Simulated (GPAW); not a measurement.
CsPbF3 (Pm-3m), treated twice.

```xyz
5
Lattice="4.7748 0.0000 0.0000 0.0000 4.7748 0.0000 0.0000 0.0000 4.7748" Properties=species:S:1:pos:R:3 pbc="T T T"
Cs    2.3874    2.3874    2.3874
Pb    0.0000    0.0000    0.0000
F     2.3874    0.0000    0.0000
F     0.0000    2.3874    0.0000
F     0.0000    0.0000    2.3874
```

The cell and positions come from the Crystallography Open Database and are kept as given unless a step says otherwise. Spin-orbit coupling is left out unless a run names it.

The first (GPAW, G0W0 on LDA, PAW, 2×2×2 mesh, 170 bands, screening to 78 eV, Godby-Needs plasmon pole) moved the gap on the mesh from 2.39 eV to 3.96 eV.

**Question.** What gap does the second give (GPAW, G0W0 on LDA, PAW, 2×2×2 mesh, 170 bands, screening to 78 eV, full frequency, Hilbert transform)?

3.95 eV, that is −0.01 eV from the first. These two treatments agree here; that need not hold for other pole counts or grids.

These stock PAW sets were not made for GW.

In the G0W0 run levels were corrected at 2 k points alone, so a gap called «on the mesh» is the least over those, and an edge elsewhere would be missed.

Measured cost of this study's runs, whether or not they are used above (GPAW, LDA, CsPbF3, 5 atoms, cutoff 600 eV), all on 4 MPI ranks of Arm Neoverse V1, shared host:

| run | k-mesh | bands | screening cutoff | frequencies | wall time |
| --- | --- | --- | --- | --- | --- |
| SCF | 6×6×6 | – | – | – | 13 s |
| states at fixed density | 2×2×2 | 376 | – | – | 55 s |
| G0W0 | 2×2×2 | 170 | 78 eV | plasmon pole | 18 s |
| G0W0 | 2×2×2 | 170 | 78 eV | full frequency | 56 s |

Each time is that of one step. Some steps read the files of earlier runs, which need not all be listed here.

[Paths, hosts, dates, memory and timing lines, banners, echoed tables and standing remarks are left out of the program output.]

[Logs are printed without paths, hosts, clocks, repeated set-up lines and the standing remarks that a program may print on its own settings, such as how far it seeks lower states.]

[Runs of the session that timed out or met a known fault of the program may be left out.]

[Hosts, paths, dates, database ids (printed as entryN), source tags and the programs' standing remarks are cut or masked in the printed files.]
